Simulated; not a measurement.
# F_i (void) (−1) in a 80-atom cell of In2O3 (R-3c), part 2 of 2

Aim: the structure, spin and electronic states of F_i (void) in In2O3 (R-3c) with charge −1. The model is a cell of 80 host atoms with 1 F put in.

Plane-wave PAW DFT, r2SCAN; relaxation and single points of a defect supercell at fixed charge in a uniform background.

So far: The starting structure; Relaxation, r2SCAN.

**3. Single point**

Level of this step: plane-wave PAW DFT, r2SCAN; single point of a charged defect supercell on the structure relaxed with r2SCAN; PAW set soft_1.

Defect states can disperse in a cell of this size, so the energy is taken again at a 2×2×2 shifted mesh, on the relaxed structure. This run also reports how far each state near the gap is spread.

The sampling is now a 2×2×2 shifted mesh.

qm1.point/input.yaml reads:

```yaml
crystal:
  checkpoint: "../qm1.relax.run"
  host: checkpoint
total_charge: -1
basis:
  ecutwfc: 500
  xc_grid: 2
hamiltonian:
  xc: r2scan
  pseudopotentials: { kind: paw, paw: { folder: soft_1 } }
kpoints:
  mp_grid: { grid: [2, 2, 2], shift: [0.5, 0.5, 0.5] }
scf:
  occupations: { method: fermi_dirac, width: 0.01 }
  max_iter: 80
output:
  forces: true
  eigenvalues: true
  charged_corrections:
    epsilon: [5.22, 5.22, 4.98]
    static_epsilon: [12.14, 12.14, 15.15]
    defect_position: [0.266581, 0.22134, 0.262079]
  eigenstates: { localisation: true }
  populations: true
  band_densities: [{ bands: [v1, v1] }, { bands: [c1, c1] }]
  write_density: true
  write_potential: true
  volumetric_format: npy
  elf: true
checkpoint:
  read: "../qm1.relax.run"
  write: "../qm1.point.run"
  compress: false
  write_wavefunctions: false
  write_every: 100000
```

Command:

```sh
$ dft run input.yaml --threads 4 --pin off --max-ram 15073MiB --backend cpu --events-out ev --progress --plain --runs-dir out
```

Numbers of over 12 decimals in the logs are rounded to 6 here.

What it wrote:

```text
[...]
crystal.checkpoint: the structure is that of <dir>, a `relax` run, at its step 5: its result, under r2scan at a charge of -1 e; 81 atoms read, 0 with a starting moment; crystal.structure_sha256 for this input is
[...]
Crystal: 81 atoms, lattice volume = 1020.616 Å³
Basis set: ecut = 500 eV, 25859 PW (Γ), exchange–correlation on 180×180×180 points (8 copies of the dense FFT grid, shifted against one another)
Bands: 437, of which v1, the nominal top of the filled ones, is band 356 counted from 1 (355 counted from 0)
Symmetry: 1 space group operations
[...]
k-points: 4 of 8 (time reversal used)
[...]
Stability of the state it starts from, as read at its close in the unpolarized treatment: not read negative (Ritz values of 1 − χ₀K, real part plus size of imaginary part, from 1.1 to 1.4, by its mixing steps under no symmetry)
[...]
SCF iter   6: F=-207691.019564 eV  HF=-207691.019564 eV  |F-HF|=2.00e-8  |Δ(HF+E_count)|=   1.95e-7  Δρ=2.51e-6  dr2=4.90e-8  dr2_τ=5.16e-9  ethr=1.40e-11  ⟨swp⟩=7.0  Hψ=10279  notcnv=0
SCF 1 converged in 6 iterations: F = -207691.019564 eV  dr2 = 4.90e-8
[...]
SCF converged after 6 iterations
Free energy (F): -207691.019564 eV
[...]
Internal energy: -207691.019564 eV  (E = F + TS)
E sigma→0 (E₀):  -207691.019564 eV
Fermi energy:    9.817497 eV
[...]
--- Forces (eV/Å), atoms counted from 1 ---
  atom   1  In    -0.00015123    -0.00086932     0.01276836
  atom   2  In    -0.00030325     0.00062671    -0.00138210
  atom   3  In     0.00065893     0.00067438    -0.01167094
  [... 1 atom left out ...]
  atom   5  O     -0.00711706    -0.01454882     0.00845671
  atom   6  O     -0.00865357     0.01311110     0.00967585
  atom   7  O      0.01459395     0.00214996     0.01004670
  atom   8  O      0.00752226     0.01474551    -0.01115733
  atom   9  O     -0.01652206    -0.00009786    -0.00959916
  atom  10  O      0.00672264    -0.01363941    -0.01125620
  [... 11 atoms left out ...]
  atom  22  In    -0.00155391    -0.00227428     0.00149948
  [... 58 atoms left out ...]
  atom  81  F     -0.00184761     0.00120095    -0.00088738
  max |Σ_I F_I| component: 1.73e-3 eV/Å
[...]
F Makov-Payne    = n/a  (the rows are of the electrons' constant alone; dft place-levels tells what screens the charge)
[...]
--- Band table (eV) ---
[...]
[... further k-points left out ...]
--- Löwdin populations: 81 sites ---
  site symbol       q [e]
     0     In     11.7145
     1     In     11.7500
     2     In     11.7145
  [... 1 atom left out ...]
     4      O      6.7875
     5      O      6.7875
     6      O      6.7875
     7      O      6.7875
     8      O      6.7875
     9      O      6.7875
  [... 11 atoms left out ...]
    21     In     11.7504
  [... 58 atoms left out ...]
    80      F      7.5124
  spilling = 0.003724 (of n_electrons = 712.000000)
--- Band densities, each state counted as filled ---
  window                                       electrons  max residual (eV)  cut levels
  bands: [v1, v1]                               2.000000            9.9e-10           1
  bands: [c1, c1]                               2.000000             4.8e-5           0
```

It took 3.8 min on 4 threads of Arm Neoverse V2, shared host; peak memory 9.6 GiB.

Under r2SCAN at a 2×2×2 shifted mesh the largest force component on this structure is 0.02 eV/Å.

States next to the filling edge at the first k-point, on the run's own zero (eigenstates.tsv). The participation number counts the atoms that a state is spread over, of 81; bands count from 0.

| spin | band | energy (eV) | occupation | participation | largest share on | share |
| --- | --- | --- | --- | --- | --- | --- |
| both | 350 | 8.530 | 2.00 | 45.5 | O5 | 0.04 |
| both | 351 | 8.547 | 2.00 | 29.9 | O69 | 0.06 |
| both | 352 | 8.547 | 2.00 | 29.9 | O7 | 0.07 |
| both | 353 | 8.620 | 2.00 | 24.5 | O8 | 0.07 |
| both | 354 | 8.781 | 2.00 | 12.0 | O8 | 0.16 |
| both | 355 | 8.781 | 2.00 | 12.0 | F81 | 0.15 |
| both | 356 | 10.842 | 0.00 | 80.1 | In2 | 0.01 |
| both | 357 | 12.687 | 0.00 | 80.0 | O37 | 0.01 |
| both | 358 | 13.929 | 0.00 | 67.8 | In33 | 0.03 |
| both | 359 | 13.929 | 0.00 | 67.8 | In51 | 0.02 |
| both | 360 | 13.990 | 0.00 | 63.5 | In71 | 0.03 |

Under r2SCAN at the first k-point of a 2×2×2 shifted mesh, the highest filled state is spread over 12 of 81 atoms, and the lowest empty one, 2.06 eV above it, is spread over 80 of 81 atoms.

Löwdin populations of the atoms near the centre, and their excess over far atoms of the same element, which can also hold differences between inequivalent host sites (the log counts sites from 0):

| atom | distance from the centre (Å) | electrons | excess |
| --- | --- | --- | --- |
| F81 | 0.27 | 7.512 | - |
| In3 | 2.08 | 11.715 | -0.034 |
| In1 | 2.08 | 11.715 | -0.034 |
| O8 | 2.30 | 6.787 | -0.003 |
| O7 | 2.30 | 6.787 | -0.003 |
| O6 | 2.49 | 6.787 | -0.003 |
| O10 | 2.51 | 6.787 | -0.003 |
| O9 | 2.69 | 6.787 | -0.003 |

Smooth density of the highest filled band in the ac plane at fractional y = 0.221, through the centre, with atoms of In and O and F within 0.45 Å of it.

Ten steps, logarithmic in the rise over the least value, from '0' (0.00 Å⁻³) to '9' (0.36 Å⁻³), each cell a mean:
```
000001100003797310001100000000110
000000000001366420000000000000000
000000000000023210000000000000000
000000000000000000000000000000000
000000000000000000000000000000000
000000000000000000000000000000000
000000000000000000000000000000011
000001000000000000000000000000000
001101100000000000000000000000000
012321000012100000000000000000000
001332000002420000000000000122100
000122100001331000001000000123210
000245420000231000000110000001100
000013321000000000000000000000000
000000000000000000000000000000000
000002343100000000000000000000000
000002588520011000000000000000000
000000369962022100000000000000000
000000004874112200000000000000000
000011100343100100000110000000000
000001100010000000000011100000000
000000000244420000000000000100000
000110000147862000000000000231100
000022100015872000001000000122210
```
Columns run along a (11.6 Å), rows up along c (11.6 Å). Atoms in or near the plane, at fractional coordinates: In at (0.18, 0.18), O at (0.39, 0.01), In at (0.18, 0.68), O at (0.38, 0.52), In at (0.68, 0.18), O at (0.88, 0.02), In at (0.68, 0.68), O at (0.88, 0.52), F at (0.25, 0.25).

Smooth density of the lowest empty band in the ac plane at fractional y = 0.221, through the centre, with atoms of In and O and F within 0.45 Å of it.

Values in units of 1e-2 Å⁻³, 13 rows by 16 columns, each cell a mean:
```
0.1 0.1 0.4 0.1 0.2 0.2 0.8 0.3 0.1 0.1 0.3 0.1 0.2 0.2 0.3 0.1
0.1 0.1 0.1 0.1 0.2 0.3 0.2 0.1 0.1 0.1 0.1 0.1 0.2 0.4 0.2 0.1
0.2 0.2 0.2 0.2 0.2 0.2 0.1 0.1 0.1 0.2 0.2 0.2 0.2 0.2 0.1 0.1
0.1 0.3 0.2 0.3 0.2 0.1 0.1 0.1 0.2 0.3 0.3 0.3 0.2 0.1 0.1 0.0
0.0 0.2 0.1 0.2 0.2 0.1 0.1 0.1 0.1 0.2 0.2 0.2 0.2 0.1 0.1 0.1
0.1 0.1 0.2 0.2 0.1 1.0 0.7 0.1 0.1 0.1 0.2 0.3 0.1 1.0 0.7 0.1
0.2 0.1 0.4 0.1 0.1 0.4 1.4 0.2 0.2 0.2 0.6 0.2 0.2 0.4 1.4 0.2
0.1 0.1 0.0 0.0 0.2 0.3 0.1 0.1 0.1 0.1 0.1 0.1 0.2 0.3 0.1 0.1
0.1 0.1 0.0 0.1 0.1 0.2 0.2 0.1 0.1 0.1 0.1 0.1 0.2 0.3 0.2 0.1
0.2 0.2 0.2 0.2 0.5 0.1 0.1 0.1 0.1 0.3 0.3 0.3 0.2 0.2 0.1 0.1
0.1 0.3 0.1 0.2 0.1 0.0 0.0 0.1 0.1 0.3 0.1 0.3 0.2 0.1 0.1 0.1
0.1 0.1 0.2 0.2 0.1 0.1 0.1 0.1 0.1 0.1 0.2 0.3 0.1 0.3 0.1 0.1
0.1 0.2 0.4 0.2 0.1 0.7 1.4 0.2 0.2 0.2 0.4 0.2 0.1 1.2 1.7 0.1
```
Columns run along a (11.6 Å), rows up along c (11.6 Å). Atoms in or near the plane, at fractional coordinates: In at (0.18, 0.18), O at (0.39, 0.01), In at (0.18, 0.68), O at (0.38, 0.52), In at (0.68, 0.18), O at (0.88, 0.02), In at (0.68, 0.68), O at (0.88, 0.52), F at (0.25, 0.25).

Electrostatic potential energy in the ac plane at fractional y = 0.221, through the centre, with atoms of In and O and F within 0.45 Å of it. With pseudopotentials it is smooth inside the atoms' cores, unlike the true potential.

Ten even steps from '0' (-26 eV) to '9' (15 eV), each cell a mean:
```
999842599997301799997338998974369
999998899878877999999989987788999
999999999765679999999999987557899
999999999864458999999999998645789
998899999987667899999999999876789
987557899999888899866689999998889
985201479999999999731136899999999
996200037999999999840001589999999
998620014899999999973000279999999
999874225875799999998532368668999
898657777850028989987787787201599
888623899983003888872159999600069
989976899998534899996227999973269
999999999877899999999989987789999
999999999765679999999999987557899
999999999875468999999999997645789
999899832687667899989999999876789
987667720059988899866679999998889
986211463139999999741125899999999
997200037899999999851001589999999
998620004899999999984100269999999
999874224899999999998632368668999
899778777872258988987787787201589
888513799982003888872259999600069
```
Columns run along a (11.6 Å; values clipped at the 3rd and 97th percentile), rows up along c (11.6 Å). Atoms in or near the plane, at fractional coordinates: In at (0.18, 0.18), O at (0.39, 0.01), In at (0.18, 0.68), O at (0.38, 0.52), In at (0.68, 0.18), O at (0.88, 0.02), In at (0.68, 0.68), O at (0.88, 0.52), F at (0.25, 0.25).

From the caveats of place-levels on the r2SCAN run of this state at a 2×2×2 shifted mesh, each cut to its opening words:

- charge −1: it parts from the run at its places by a charge that spreads by about 2.2 Å along one vector (1.6 Å or more is wide), by its potential at epsilon [5.22, 5.22, [...]

**4. Results**

```json
{"charge": "−1", "total moment": "none, the run has no spin polarisation", "energy gained in the first finished relaxation of this state as set up": "3.10 eV, from the start as set up", "largest displacement from the places given at the start": "0.27 Å", "neighbours of F81": "In 2.06, In 2.06, O 2.48, O 2.48, O 2.49, O 2.49, O 2.49, O 2.49 Å", "highest filled state at the first k-point": "spread over 12 of 81 atoms", "lowest empty state at the first k-point": "2.06 eV above it, spread over 80 of 81 atoms"}
```

In words: At charge −1 the cell relaxes by 3.10 eV from its start (a figure that depends in part on that start) in its first finished relaxation; after the last one (r2SCAN) atoms stand up to 0.27 Å from the places given at the start; at the first k-point the highest filled state is spread over 12 of 81 atoms and the lowest empty one lies 2.06 eV above it. place-levels (r2SCAN) holds charge −1 at 0 μB, and puts (0/−1) at 0.74 eV above the valence top, with a gap of 1.80 eV. The energy fell by 3.095 eV from the randomly displaced start; against the sites as typed, F81 ends farthest off, by 0.27 Å, once the mean shift is taken out. Against a neutral run at the same places, place-levels reads the difference in charge as wide (2.19 Å where it is widest against the cell, wide from 1.57 Å); the carrier so read can be that of either run. What this leaves open: r2SCAN makes the gap too small and tends to spread out bound carriers; spin–orbit coupling, which can matter with heavy atoms, is left out.

[Logs are printed without paths, hosts, clocks, repeated set-up lines and the standing remarks that a program may print on its own settings, such as how far it seeks lower states.]

[Hosts, paths, dates, database ids (printed as entryN), source tags and the programs' standing remarks are cut or masked in the printed files.]

[A defect's name tells the site on which it was built; relaxed atoms can leave that site.]

[For some hosts the program warned that the k-mesh of the response run may be too coarse for force constants and the static dielectric constant; such warnings are not shown here.]
